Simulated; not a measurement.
# SiC (F-43m): C_Si, q = +1

Aim: the structure, spin and electronic states of C_Si in SiC (F-43m) with charge +1. The model is a cell of 54 host atoms with 1 Si taken out and 1 C put in.

Main program and level: unnamed code; plane-wave PAW DFT, r2SCAN and PBEsol; relaxation and single points of a defect supercell at fixed charge in a uniform background.

## (1) Starting point

The cell holds 54 atoms: 26 Si and 28 C. Its edges and angles: a = 9.242 Å, b = 9.242 Å, c = 9.242 Å, α = 60.0°, β = 60.0°, γ = 60.0°. It derives from SiC (space group F-43m). Nearest the centre at fractional (0.333, 0.667, 0.667): C35 at 0.00 Å, C30 at 1.89 Å, C34 at 1.89 Å, C36 at 1.89 Å, C18 at 1.89 Å, Si25 at 3.08 Å, Si23 at 3.08 Å, Si13 at 3.08 Å. The cell carries charge +1.

Screening for the image-charge correction: ε∞ = 7.06, ε0 = 10.43, computed on the host (DFPT, PBEsol, on the r2SCAN cell), and a cell off the functional's own equilibrium shifts the ionic part.

The cell's shortest repeat is 9.2 Å.

The total moment is held at 1 μB.

## (2) Relaxing the atoms, r2SCAN

Random displacements of about 0.05 Å break the site symmetry at the start, so that the relaxation can reach a distorted minimum if there is one. Forces are taken on a 2×2×2 shifted mesh. The cell holds 1 electron fewer than the neutral one, with a uniform background that keeps it neutral on the whole. The electron count is odd, so at least one spin is unpaired; this run locks the moment at 1 μB.

File qp1_M1.relax/input.yaml:

```yaml
crystal:
  lattice:
    - [0.0, 6.53488873, 6.53488873]
    - [6.53488873, 0.0, 6.53488873]
    - [6.53488873, 6.53488873, 0.0]
  atoms:
    - { symbol: Si, position: [0.0, 0.0, 0.0] }
    - { symbol: C, position: [0.08333333, 0.08333333, 0.08333333] }
    - { symbol: Si, position: [0.0, 0.0, 0.33333333] }
    - { symbol: C, position: [0.08333333, 0.08333333, 0.41666667] }
    - { symbol: Si, position: [0.0, 0.0, 0.66666667] }
    - { symbol: C, position: [0.08333333, 0.08333333, 0.75] }
    - { symbol: Si, position: [0.0, 0.33333333, 0.0] }
    - { symbol: C, position: [0.08333333, 0.41666667, 0.08333333] }
    - { symbol: Si, position: [0.0, 0.33333333, 0.33333333] }
    - { symbol: C, position: [0.08333333, 0.41666667, 0.41666667] }
    - { symbol: Si, position: [0.0, 0.33333333, 0.66666667] }
    - { symbol: C, position: [0.08333333, 0.41666667, 0.75] }
    - { symbol: Si, position: [0.0, 0.66666667, 0.0] }
    - { symbol: C, position: [0.08333333, 0.75, 0.08333333] }
    - { symbol: Si, position: [0.0, 0.66666667, 0.33333333] }
    - { symbol: C, position: [0.08333333, 0.75, 0.41666667] }
    - { symbol: Si, position: [0.0, 0.66666667, 0.66666667] }
    - { symbol: C, position: [0.08333333, 0.75, 0.75] }
    - { symbol: Si, position: [0.33333333, 0.0, 0.0] }
    - { symbol: C, position: [0.41666667, 0.08333333, 0.08333333] }
    - { symbol: Si, position: [0.33333333, 0.0, 0.33333333] }
    - { symbol: C, position: [0.41666667, 0.08333333, 0.41666667] }
    - { symbol: Si, position: [0.33333333, 0.0, 0.66666667] }
    - { symbol: C, position: [0.41666667, 0.08333333, 0.75] }
    - { symbol: Si, position: [0.33333333, 0.33333333, 0.0] }
    - { symbol: C, position: [0.41666667, 0.41666667, 0.08333333] }
    - { symbol: Si, position: [0.33333333, 0.33333333, 0.33333333] }
    - { symbol: C, position: [0.41666667, 0.41666667, 0.41666667] }
    - { symbol: Si, position: [0.33333333, 0.33333333, 0.66666667] }
    - { symbol: C, position: [0.41666667, 0.41666667, 0.75] }
    - { symbol: Si, position: [0.33333333, 0.66666667, 0.0] }
    - { symbol: C, position: [0.41666667, 0.75, 0.08333333] }
    - { symbol: Si, position: [0.33333333, 0.66666667, 0.33333333] }
    - { symbol: C, position: [0.41666667, 0.75, 0.41666667] }
    - { symbol: C, position: [0.33333333, 0.66666667, 0.66666667] }
    - { symbol: C, position: [0.41666667, 0.75, 0.75] }
    - { symbol: Si, position: [0.66666667, 0.0, 0.0] }
    - { symbol: C, position: [0.75, 0.08333333, 0.08333333] }
    - { symbol: Si, position: [0.66666667, 0.0, 0.33333333] }
    - { symbol: C, position: [0.75, 0.08333333, 0.41666667] }
    - { symbol: Si, position: [0.66666667, 0.0, 0.66666667] }
    - { symbol: C, position: [0.75, 0.08333333, 0.75] }
    - { symbol: Si, position: [0.66666667, 0.33333333, 0.0] }
    - { symbol: C, position: [0.75, 0.41666667, 0.08333333] }
    - { symbol: Si, position: [0.66666667, 0.33333333, 0.33333333] }
    - { symbol: C, position: [0.75, 0.41666667, 0.41666667] }
    - { symbol: Si, position: [0.66666667, 0.33333333, 0.66666667] }
    - { symbol: C, position: [0.75, 0.41666667, 0.75] }
    - { symbol: Si, position: [0.66666667, 0.66666667, 0.0] }
    - { symbol: C, position: [0.75, 0.75, 0.08333333] }
    - { symbol: Si, position: [0.66666667, 0.66666667, 0.33333333] }
    - { symbol: C, position: [0.75, 0.75, 0.41666667] }
    - { symbol: Si, position: [0.66666667, 0.66666667, 0.66666667] }
    - { symbol: C, position: [0.75, 0.75, 0.75] }
  host:
    repeats: [3, 3, 3]
    atoms:
      - { symbol: Si, position: [0.0, 0.0, 0.0] }
      - { symbol: C, position: [0.25, 0.25, 0.25] }
total_charge: 1
basis:
  ecutwfc: 500
  xc_grid: 2
hamiltonian:
  xc: r2scan
  pseudopotentials: { kind: paw, paw: { folder: soft_1 } }
kpoints:
  mp_grid: { grid: [2, 2, 2], shift: [0.5, 0.5, 0.5] }
magnetization:
  spin_polarized: true
  initial_magnetization: 1
  spin_locking: { lock_magnetization: hard }
scf:
  occupations: { method: fixed }
  max_iter: 80
output:
  forces: true
  charged_corrections:
    epsilon: 7.06
    static_epsilon: 10.43
    defect_position: [0.333333, 0.666667, 0.666667]
relax:
  f_tol: 0.02
  max_steps: 80
  random_displacement: { amplitude: 0.05, seed: 1927 }
checkpoint:
  write: "../qp1_M1.relax.run"
  compress: false
  write_wavefunctions: true
  write_every: 100000
```

The run is started by

```sh
> dft run input.yaml --threads 4 --pin off --max-ram 7536MiB --backend cpu --events-out ev --progress --plain --runs-dir out
```

Numbers of over 12 decimals in the logs are rounded to 6 here.

The program printed:

```text
[... repeated set-up lines and file paths are left out, and long positions are rounded to six places ...]
Warning: This run holds its total moment fixed (magnetization.spin_locking.lock_magnetization: hard) and mixes its density by anderson or broyden (scf.mixing.algorithm, typed or taken by auto). [...]
Engine: dft, x86_64-unknown-linux-gnu
Pseudopotentials: kind: paw
Pseudopotential: Si, paw, valence charge 4, recommended cutoff 500 eV (meta_gga), soft_1/Si.paw
Pseudopotential: C, paw, valence charge 4, recommended cutoff 500 eV (meta_gga), soft_1/C.paw
Functional definition: r2SCAN
  parameter k0 = 0.174
  parameter k1 = 0.065
  parameter a1 = 4.9479
  exchange = r2scan_x(k0 = k0, k1 = k1, a1 = a1)
  correlation = r2scan_c
Crystal: 54 atoms, lattice volume = 558.142 Å³
Basis set: ecut = 500 eV, 14163 PW (Γ), exchange–correlation on 144×144×144 points (8 copies of the dense FFT grid, shifted against one another)
Bands: 162, of which v1, the nominal top of the filled ones, is band 108 counted from 1 (107 counted from 0)
Symmetry: 1 space group operations
k-points: 4 of 8 (time reversal used)
Non-local potential: Si, projectors of the file, l = 0: 2, l = 1: 2, l = 2: 1
Non-local potential: C, projectors of the file, l = 0: 2, l = 1: 2, l = 2: 1
PAW form: soft (Blöchl's): semilocal exchange-correlation on the pseudo side does not see the compensation charge
PAW frozen core: Si, regenerated for the run's functional (the file was generated under x = pbe(κ = 0.804, μ = 0.219515), c = pbe(β = 0.066725))
PAW frozen core: C, regenerated for the run's functional (the file was generated under x = pbe(κ = 0.804, μ = 0.219515), c = pbe(β = 0.066725))
PAW one-centre angular grid: Si, 302 points (default); XC on 160 Gauss nodes
PAW one-centre angular grid: C, 302 points (default); XC on 219 of its mesh's 2255 points in the sphere
Initial density: superposition of atomic densities (chi_scale 0.1, normalization cell)
Starting moments: Σ|m| = 1 μB on 54 of 54 sites
Initial wavefunctions: pseudopotential atomic-orbital guess
Functional: x = r2scan, c = r2scan; τ floored in thin density (d = 2e-4 eV/Å³)
SCF iter   1: F=—  HF=-23716.674741 eV  |F-HF|=—  |Δ(HF+E_count)|=         —  Δρ=7.25e-2 (↑7.25e-2 ↓7.14e-2)  dr2=1.43e2  dr2_τ=3.62e0  dr2_m=2.08e-2  M=1.000 μB ∫|m|=1.002 μB  β_m=1.20  ethr=3.10e-3  ⟨swp⟩=5.0  Hψ=4512  notcnv=0  defer=412
preconditioner: auto → Resta (q_TF=auto, 2.327 Å⁻¹)  ε∞=3.9  [insulator: Δε(μ)=0.086 eV  Ē_g=13.537 eV  n_scr=112 (ndim 8)  ℏωp=23.0 eV  f_vac=0.000  ε∞_Penn≈3.9]
spin=Collinear: Resta preconditioning applied to the charge; magnetization (m = ρ↑ − ρ↓) channel mixes plain (no charge-response kernel on spin).
SCF iter   2: F=—  HF=-23688.550277 eV  |F-HF|=—  |Δ(HF+E_count)|=    2.81e1  Δρ=4.20e-2 (↑4.20e-2 ↓4.15e-2)  dr2=4.59e1  dr2_τ=2.03e-1  dr2_m=5.68e-3  M=1.000 μB ∫|m|=1.118 μB  β_m=1.20  ethr=3.10e-3  ⟨swp⟩=3.0  Hψ=2265  notcnv=0  defer=418  κ⁻¹=1.0e0(r=1)
SCF iter   3: F=—  HF=-23680.118053 eV  |F-HF|=—  |Δ(HF+E_count)|=    8.43e0  Δρ=1.64e-2 (↑1.64e-2 ↓1.64e-2)  dr2=4.44e0  dr2_τ=1.87e-2  dr2_m=2.73e-3  M=1.000 μB ∫|m|=1.224 μB  β_m=1.20  ethr=3.10e-3  ⟨swp⟩=3.0  Hψ=1989  notcnv=0  defer=417  κ⁻¹=6.3e-2(r=2)
SCF iter   4: F=—  HF=-23680.443019 eV  |F-HF|=—  |Δ(HF+E_count)|=   3.25e-1  Δρ=1.04e-2 (↑1.04e-2 ↓1.04e-2)  dr2=1.41e0  dr2_τ=7.73e-3  dr2_m=1.58e-4  M=1.000 μB ∫|m|=1.179 μB  β_m=1.20  ethr=2.07e-3  ⟨swp⟩=3.0  Hψ=1896  notcnv=0  defer=418  κ⁻¹=6.1e-3(r=3)
SCF iter   5: F=—  HF=-23680.660558 eV  |F-HF|=—  |Δ(HF+E_count)|=   2.18e-1  Δρ=2.96e-3 (↑2.88e-3 ↓2.96e-3)  dr2=1.40e-1  dr2_τ=1.03e-3  dr2_m=2.75e-4  M=1.000 μB ∫|m|=1.140 μB  β_m=1.20  ethr=6.56e-4  ⟨swp⟩=2.9  Hψ=1493  notcnv=0  defer=418  κ⁻¹=5.3e-4(r=4)
SCF iter   6: F=—  HF=-23680.677705 eV  |F-HF|=—  |Δ(HF+E_count)|=   1.71e-2  Δρ=7.61e-4 (↑7.61e-4 ↓6.71e-4)  dr2=8.84e-3  dr2_τ=6.71e-5  dr2_m=2.45e-4  M=1.000 μB ∫|m|=1.151 μB  β_m=1.20  ethr=6.50e-5  ⟨swp⟩=2.6  Hψ=1627  notcnv=0  defer=420  κ⁻¹=9.5e-5(r=5)
SCF iter   7: F=—  HF=-23680.679363 eV  |F-HF|=—  |Δ(HF+E_count)|=   1.66e-3  Δρ=4.91e-4 (↑4.91e-4 ↓4.86e-4)  dr2=2.91e-3  dr2_τ=2.37e-5  dr2_m=1.03e-5  M=1.000 μB ∫|m|=1.154 μB  β_m=1.20  ethr=4.11e-6  ⟨swp⟩=2.5  Hψ=1818  notcnv=0  defer=420  κ⁻¹=1.7e-5(r=6)
SCF iter   8: F=—  HF=-23680.680112 eV  |F-HF|=—  |Δ(HF+E_count)|=   7.48e-4  Δρ=2.43e-4 (↑2.41e-4 ↓2.43e-4)  dr2=6.64e-4  dr2_τ=7.50e-6  dr2_m=3.14e-6  M=1.000 μB ∫|m|=1.154 μB  β_m=1.20  ethr=1.36e-6  ⟨swp⟩=2.4  Hψ=1649  notcnv=0  defer=420  κ⁻¹=3.6e-6(r=7)
SCF iter   9: F=—  HF=-23680.680454 eV  |F-HF|=—  |Δ(HF+E_count)|=   3.43e-4  Δρ=6.05e-5 (↑6.05e-5 ↓5.95e-5)  dr2=6.31e-5  dr2_τ=4.97e-7  dr2_m=1.03e-6  M=1.000 μB ∫|m|=1.153 μB  β_m=1.20  ethr=3.09e-7  ⟨swp⟩=2.6  Hψ=1788  notcnv=0  defer=420  κ⁻¹=5.5e-7(r=8)
SCF iter  10: F=—  HF=-23680.680478 eV  |F-HF|=—  |Δ(HF+E_count)|=   2.35e-5  Δρ=2.44e-5 (↑2.37e-5 ↓2.44e-5)  dr2=1.02e-5  dr2_τ=6.08e-8  dr2_m=7.86e-8  M=1.000 μB ∫|m|=1.153 μB  β_m=1.20  ethr=2.93e-8  ⟨swp⟩=2.0  Hψ=1600  notcnv=0  defer=420  κ⁻¹=2.7e-7(r=8)
SCF iter  11: F=—  HF=-23680.680478 eV  |F-HF|=—  |Δ(HF+E_count)|=   2.73e-7  Δρ=1.18e-5 (↑1.15e-5 ↓1.18e-5)  dr2=2.18e-6  dr2_τ=1.33e-8  dr2_m=3.24e-8  M=1.000 μB ∫|m|=1.153 μB  β_m=1.20  ethr=4.65e-9  ⟨swp⟩=3.0  Hψ=3048  notcnv=0  κ⁻¹=7.2e-7(r=8)
SCF iter  12: F=-23680.680477 eV  HF=-23680.680477 eV  |F-HF|=2.47e-8  |Δ(HF+E_count)|=   3.62e-7  Δρ=6.29e-6 (↑6.29e-6 ↓6.24e-6)  dr2=6.42e-7  dr2_τ=3.88e-9  dr2_m=4.53e-9  M=1.000 μB ∫|m|=1.153 μB  ethr=1.01e-9  ⟨swp⟩=3.0  Hψ=2819  notcnv=0
SCF 1 converged in 12 iterations: F = -23680.680477 eV  dr2 = 6.42e-7
  greatest PAW one-centre occupation: 0.666 electrons in one spin orbital (limit 2), on the C atom at site 49 (counted from 0), in its partial waves of l = 0
relax step   1: F+E_penalty+E_count = -23680.68047732 eV  Δ(F+E_penalty+E_count) = +0.000e0 eV  max|allowed force component| = 2.470e0 eV/Å  Δτ_max = 0.0000 Å  (12 SCF iters, dr2 threshold 1.00e-5 eV, accepted)
[... the SCF cycles and remarks between the steps are left out from here to the last step ...]
relax step   2: F+E_penalty+E_count = -23682.77648677 eV  Δ(F+E_penalty+E_count) = -2.096e0 eV  max|allowed force component| = 1.191e0 eV/Å  Δτ_max = 0.1462 Å  (8 SCF iters, dr2 threshold 1.00e-4 eV, accepted)
relax step   3: F+E_penalty+E_count = -23683.51203246 eV  Δ(F+E_penalty+E_count) = -7.355e-1 eV  max|allowed force component| = 1.347e-1 eV/Å  Δτ_max = 0.0924 Å  (7 SCF iters, dr2 threshold 8.86e-5 eV, accepted)
relax step   4: F+E_penalty+E_count = -23683.51721035 eV  Δ(F+E_penalty+E_count) = -5.178e-3 eV  max|allowed force component| = 2.642e-2 eV/Å  Δτ_max = 0.0115 Å  (7 SCF iters, dr2 threshold 1.13e-6 eV, accepted)
relax step   5: F+E_penalty+E_count = -23683.51743538 eV  Δ(F+E_penalty+E_count) = -2.250e-4 eV  max|allowed force component| = 1.216e-2 eV/Å  Δτ_max = 0.0014 Å  (8 SCF iters, accepted)
relax step   6: F+E_penalty+E_count = -23683.51745009 eV  Δ(F+E_penalty+E_count) = -1.471e-5 eV  max|allowed force component| = 3.792e-3 eV/Å  Δτ_max = 0.0005 Å  (4 SCF iters, accepted)
relax step   7: F+E_penalty+E_count = -23683.51745205 eV  Δ(F+E_penalty+E_count) = -1.959e-6 eV  max|allowed force component| = 1.008e-3 eV/Å  Δτ_max = 0.0002 Å  (4 SCF iters, accepted)
relax step   8: F+E_penalty+E_count = -23683.51745226 eV  Δ(F+E_penalty+E_count) = -2.127e-7 eV  max|allowed force component| = 4.911e-4 eV/Å  Δτ_max = 0.0001 Å  (3 SCF iters, accepted)
SCF iter   1: F=—  HF=-23683.517452 eV  |F-HF|=—  |Δ(HF+E_count)|=         —  Δρ=4.78e-6 (↑2.39e-6 ↓4.78e-6)  dr2=1.96e-7  dr2_τ=1.49e-8  dr2_m=1.16e-8  M=1.000 μB ∫|m|=1.164 μB  β_m=1.20  ethr=4.65e-10  ⟨swp⟩=4.2  Hψ=3468  notcnv=0  defer=388
SCF iter   2: F=—  HF=-23683.517452 eV  |F-HF|=—  |Δ(HF+E_count)|=   2.16e-8  Δρ=3.64e-6 (↑2.52e-6 ↓3.64e-6)  dr2=1.41e-7  dr2_τ=2.42e-10  dr2_m=2.27e-9  M=1.000 μB ∫|m|=1.164 μB  β_m=1.20  ethr=9.12e-11  ⟨swp⟩=2.1  Hψ=2060  notcnv=0  defer=388  κ⁻¹=1.0e0(r=1)
SCF iter   3: F=-23683.517452 eV  HF=-23683.517452 eV  |F-HF|=5.49e-9  |Δ(HF+E_count)|=   1.53e-8  Δρ=1.83e-6 (↑1.83e-6 ↓1.54e-6)  dr2=3.64e-8  dr2_τ=1.17e-10  dr2_m=1.35e-10  M=1.000 μB ∫|m|=1.164 μB  ethr=4.65e-11  ⟨swp⟩=2.0  Hψ=3737  notcnv=0
SCF 9 converged in 3 iterations: F = -23683.517452 eV  dr2 = 3.64e-8
relax step   9: F+E_penalty+E_count = -23683.51745237 eV  Δ(F+E_penalty+E_count) = -1.086e-7 eV  max|allowed force component| = 6.002e-4 eV/Å  Δτ_max = 0.0000 Å  (3 SCF iters, accepted)
NSCF: frozen V_eff on 4 k-points
the band table was solved once a step of the walk had ended and its energy, with any forces and stress, was formed, with the checks that follow a solve (7574 applications of the Hamiltonian). They found nothing against the state; [...]
iter 1 solved again at ethr=1.69e-11 eV; its pass at ethr=3.10e-3 eV (dr2=3.64e-8 eV) is discarded
SCF iter   1: F=—  HF=-23683.517452 eV  |F-HF|=—  |Δ(HF+E_count)|=         —  Δρ=1.83e-6 (↑1.83e-6 ↓1.54e-6)  dr2=3.64e-8  dr2_τ=1.17e-10  dr2_m=1.38e-10  M=1.000 μB ∫|m|=1.164 μB  β_m=1.20  ethr=1.69e-11  ⟨swp⟩=1.0  Hψ=3624  notcnv=0
SCF iter   2: F=-23683.517452 eV  HF=-23683.517452 eV  |F-HF|=2.46e-9  |Δ(HF+E_count)|=  3.64e-11  Δρ=1.24e-6 (↑1.24e-6 ↓1.06e-6)  dr2=1.70e-8  dr2_τ=3.79e-11  dr2_m=5.25e-11  M=1.000 μB ∫|m|=1.164 μB  ethr=1.69e-11  ⟨swp⟩=2.0  Hψ=2188  notcnv=0
SCF 10 converged in 2 iterations: F = -23683.517452 eV  dr2 = 1.70e-8
NSCF: frozen V_eff on 4 k-points
the band table was solved once a step of the walk had ended and its energy, with any forces and stress, was formed, with the checks that follow a solve (4815 applications of the Hamiltonian). They found nothing against the state; [...]
SCF converged after 2 iterations
Stability not checked: this state was not tested for a lower state beside it, because the mixer in use, unlike msr1, does not test its closes by its own steps (another_mixer; see scf.mixing.algorithm and scf.lower_state_search)
Magnetization: 1.0000 μB (108.0000 up, 107.0000 down)
Absolute magnetization: 1.1679 μB (∫|ρ↑−ρ↓|, with the PAW one-centre terms)
Spin contamination: 0.0009 ħ² per cell (⟨S²⟩ above its minimum at these occupations)
Per-site moments (μB) at R_I (Å): [(0.00103108, 0.775824), (0.020712, 0.775824), (0.000964961, 0.776270), [... 51 left out ...]
Free energy (F): -23683.517452 eV
Harris-Foulkes:  -23683.517452 eV  (|F-HF|=2.46e-9)
Internal energy: -23683.517452 eV  (E = F + TS)
E sigma→0 (E₀):  -23683.517452 eV
Fermi energy:    9.212051 (↑ 9.140566, ↓ 9.212051) eV
--- Per-component energies (eV) ---
  E_band       = 643.213509
  E_kinetic    = 3603.161350
  E_local      = -2653.153975  (includes V_loc(G=0)·N_el)
  E_nonlocal   = 1183.409266
  E_hartree    = 888.730839
  E_xc         = -2708.916858
  E_vxc        = -3160.661587  (∫ρ·V_xc dr)
  E_paw        = -16317.090111  (= ΣΔE_a)
  E_vpaw       = -254.908487  (= ΣTr[D̂ρ^β])
  E_aug_tail   = 0.000386  (compensation charges beyond the density's cutoff)
  E_vtau       = 147.904903  (kinetic-family band-sum trace: ∫τ·v_τ [+ j·A + Jᵃ·Aᵃ] dr)
  E_ewald      = -7676.977419
  E_core_change = -2.680929  (= ΣΔE_core)
  E_smearing   = -0.000000  (= −TS)
  E_closure    = 0.000000  (closes the sum)
  E_deformation_potential = 17.847108  (in the stress; not in F)
  Σ components = -23683.517452   (vs F -23683.517452, Δ=0.00e0)
--- Forces (eV/Å), atoms counted from 1 ---
  atom   1  Si    -0.00004303     0.00013206    -0.00004734
  atom   2  C      0.00018315    -0.00014215     0.00005396
  [... 2 atoms left out ...]
  atom   5  Si    -0.00013321     0.00022095    -0.00002103
  [... 7 atoms left out ...]
  atom  13  Si    -0.00010655     0.00015739     0.00000446
  [... 4 atoms left out ...]
  atom  18  C      0.00027804    -0.00025948    -0.00006272
  [... 4 atoms left out ...]
  atom  23  Si    -0.00026394     0.00023967    -0.00013722
  [... 6 atoms left out ...]
  atom  30  C      0.00041006    -0.00023521     0.00013654
  atom  31  Si    -0.00023325     0.00002443     0.00002569
  [... 2 atoms left out ...]
  atom  34  C      0.00046987     0.00006257    -0.00018998
  atom  35  C     -0.00050294     0.00010743    -0.00001379
  atom  36  C      0.00058654     0.00003691     0.00024618
  [... 16 atoms left out ...]
  atom  53  Si    -0.00008853     0.00016551    -0.00004049
  [... 1 atom left out ...]
  max |Σ_I F_I| component: 4.22e-3 eV/Å
--- Charged-cell corrections in eV (Makov–Payne, q = +1.000 e, ε = 10.430) ---
  F (periodic)     = -23683.517452  (uncorrected; the corrections below are reported, never added to it)
  E_corr1          = +0.242156  (monopole, q²α_M/2εL)
  F Makov-Payne    = -23683.275296  (F + E_corr1; no measured alignment; for a localised charge, not one spread in a band: unchecked)
  no potential alignment in this run, which stands beside a crystal: run the host's input off dft write-host-input, and read the two finished runs by dft place-levels (neither reads a slab, a wire or a sheet, whose cell leaves a vacuum)
--- Band table (eV; the first three rows and the last of 8) ---
  k-point 0 ↑: bands = ["-6.9488", "-5.9879", "-5.4469", "-5.0059", [... 154 left out ...] "17.6835", "17.7418", "18.0573", "18.0600"]
  k-point 1 ↑: bands = ["-6.6679", "-6.2018", "-5.8203", "-5.5071", [... 154 left out ...] "17.7265", "17.8282", "17.8416", "17.8893"]
  [... further k-points left out ...]
--- Relaxed structure (9 steps of the walk, 9 accepted, 0 SCFs on fresh bases) ---
  F+E_penalty+E_count = -23683.51745237 eV   max|allowed force component| = 6.002e-4 eV/Å
  atoms:
    - { symbol: Si, position: [1.1902361745192661e-5, -0.000261, -2.333916627611667e-5] }
    - { symbol: C, position: [0.083459, 0.082771, 0.082746] }
    [... 2 atoms left out ...]
    - { symbol: Si, position: [0.004807, -0.002993, 0.665567] }
    [... 7 atoms left out ...]
    - { symbol: Si, position: [0.004656, 0.665321, -0.002650] }
    [... 4 atoms left out ...]
    - { symbol: C, position: [0.108657, 0.741079, 0.741002] }
    [... 4 atoms left out ...]
    - { symbol: Si, position: [0.332351, -0.002866, 0.665449] }
    [... 6 atoms left out ...]
    - { symbol: C, position: [0.408468, 0.441238, 0.741009] }
    - { symbol: Si, position: [0.332402, 0.665097, -0.002425] }
    [... 2 atoms left out ...]
    - { symbol: C, position: [0.408513, 0.741132, 0.440923] }
    - { symbol: C, position: [0.333600, 0.666363, 0.667304] }
    - { symbol: C, position: [0.408255, 0.740881, 0.740854] }
    [... 16 atoms left out ...]
    - { symbol: Si, position: [0.664438, 0.665036, 0.665439] }
    [... 1 atom left out ...]
```

Wall time 7.7 min (4 threads of Intel Xeon Platinum 8259CL at 2.50GHz (Skylake/Cascade Lake), shared host); peak memory 3.3 GiB; 29 min of CPU time.

Step by step:

```csv
step,energy less that of the first step (eV),largest force component (eV/Å)
1,0.0000,2.4697
2,-2.0960,1.1909
3,-2.8316,0.1347
4,-2.8367,0.0264
5,-2.8370,0.0122
6,-2.8370,0.0038
7,-2.8370,0.0010
8,-2.8370,0.0005
9,-2.8370,0.0006
```

The atoms that moved most (Å, from the sites as typed, ahead of the random displacement, the mean shift of all atoms taken out):

```csv
atom,dx,dy,dz,length
C36,-0.114,-0.113,-0.112,0.196
C18,-0.111,0.108,0.109,0.190
C30,0.108,-0.111,0.109,0.189
C34,0.106,0.107,-0.109,0.186
Si33,0.027,0.027,-0.013,0.041
Si29,0.027,-0.012,0.026,0.040
Si17,-0.012,0.027,0.026,0.040
Si51,0.026,0.014,-0.023,0.037
```

The largest force component ends at 0.0006 eV/Å, within the tolerance of 0.02 eV/Å. The energy fell by 2.84 eV, counted from the randomly displaced start.

Neighbours of C35 at the end:

```csv
atom,distance (Å)
C36,1.681
C18,1.697
C30,1.699
C34,1.708
Si31,3.041
Si23,3.043
Si53,3.043
Si13,3.045
Si25,3.045
Si5,3.047
Si47,3.048
Si17,3.049
Si29,3.050
Si21,3.050
Si51,3.050
Si33,3.053
```

Among the atoms that came to bonding distance: C18–C35 1.70 Å (from 1.89); C30–C35 1.70 Å (from 1.89); C34–C35 1.71 Å (from 1.89).

(Part 1 of 2 ends here.)

[Logs are printed without paths, hosts, clocks, repeated set-up lines and the standing remarks that a program may print on its own settings, such as how far it seeks lower states.]

[Hosts, paths, dates, database ids (printed as entryN), source tags and the programs' standing remarks are cut or masked in the printed files.]

[A defect's name tells the site on which it was built; relaxed atoms can leave that site.]

[For some hosts the program warned that the k-mesh of the response run may be too coarse for force constants and the static dielectric constant; such warnings are not shown here.]
